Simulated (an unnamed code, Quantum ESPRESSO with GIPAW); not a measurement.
# RbMgF3: reducing one 19F shielding tensor by hand

A GIPAW calculation (PBE, plane-wave PAW, Quantum ESPRESSO with GIPAW in a patched development version; no macroscopic shape term) gives this shielding tensor, in ppm and Cartesian axes, for one F site of RbMgF3 (atom 3; bound to Mg2Rb4; site symmetry 4/mmm):

```
    317.89        0.00        0.00
      0.00      317.89        0.00
      0.00        0.00      304.45
```

The cell is the Pm-3m form of a database entry, static and at 0 K.

Shifts follow from reference lines fitted to measured solids with this functional and these files. 19F: δ = (115.5 − σ) / 1.179, zero at CFCl3, fitted to 7 measured values, from BaF2, CdF2, KF, LiF, MgF2, NaF and ZnF2, with a scatter of 6.5 ppm r.m.s. (CaF2 fall off this line, as semilocal functionals put their cations' empty d or f shells too low, and are left out), on σ without the shape term. Kinds of site that fitted badly were split off after the misses were seen, so the scatter is that of the points kept.

**Task.** Find the isotropic shielding, the principal values, span and skew, and the reduced anisotropy and asymmetry, and turn them into shifts.

1. The isotropic value is a third of the trace: (317.89 + 317.89 + 304.45) / 3 = 313.4 ppm.

2. Line positions depend to first order on the symmetric part alone, (σ + σᵀ)/2, which here differs from the tensor by rounding at most. Less the isotropic value it is

```
      4.48        0.00        0.00
      0.00        4.48        0.00
      0.00        0.00       -8.96
```

3. For this traceless matrix D, let p = tr(D²)/6 = 20.07 and q = det(D)/2 = -89.92. With φ = arccos(q / p^(3/2)) / 3 = 60.00°, the eigenvalues are 2√p cos(φ + 120°·m): 4.5, 4.5 and -9.0. So σ11 = 304.4, σ22 = 317.9 and σ33 = 317.9 ppm.

4. Span Ω = σ33 − σ11 = 13.4 ppm. Skew κ = 3(σ_iso − σ22)/Ω = -1.00.

5. In the Haeberlen order, zz is the value farthest from σ_iso (304.4), yy the nearest (317.9). The reduced anisotropy is σ_zz − σ_iso = -9.0 ppm and η = (σ_yy − σ_xx)/(σ_zz − σ_iso) = 0.00. η = 0 and κ = ±1 follow from the axis through the site.

6. On the shift scale δ = (115.5 − σ) / 1.179: δ_iso = -167.8 ppm, δ11 = -160.2, δ22 = -171.6, δ33 = -171.6 ppm. From the shielding alone, a static powder pattern of a rigid site has its edges at δ11 and δ33 and its peak at δ22; dipolar couplings among these abundant spins would blur it. The line's scatter, 6.5 ppm, is the least error to expect on δ_iso. The slope was fitted to isotropic values, so its use on principal values is an assumption.

Wall times in the study that this comes from, which may hold more runs than are used here (PBE, RbMgF3, 5 atoms, k-mesh 4×4×4, cutoff 65 Ry), all on 2 MPI ranks of Arm Neoverse V1, shared host:

| program | run | wall time |
| --- | --- | --- |
| Quantum ESPRESSO's pw.x | SCF | 11 s |
| Quantum ESPRESSO's gipaw.x | NMR shieldings | 68 s |

Each time is that of one step. Some steps read the files of earlier runs, which need not all be listed here.

[Banner, clock, file and message-heading lines were taken out of the pw.x and gipaw.x logs.]

[Logs are printed without paths, hosts, clocks, repeated set-up lines and the standing remarks that a program may print on its own settings, such as how far it seeks lower states.]

[Hosts, paths, dates, database ids (printed as entryN), source tags and the programs' standing remarks are cut or masked in the printed files.]

[This study's Quantum ESPRESSO runs used a patched development version (8.0dev).]
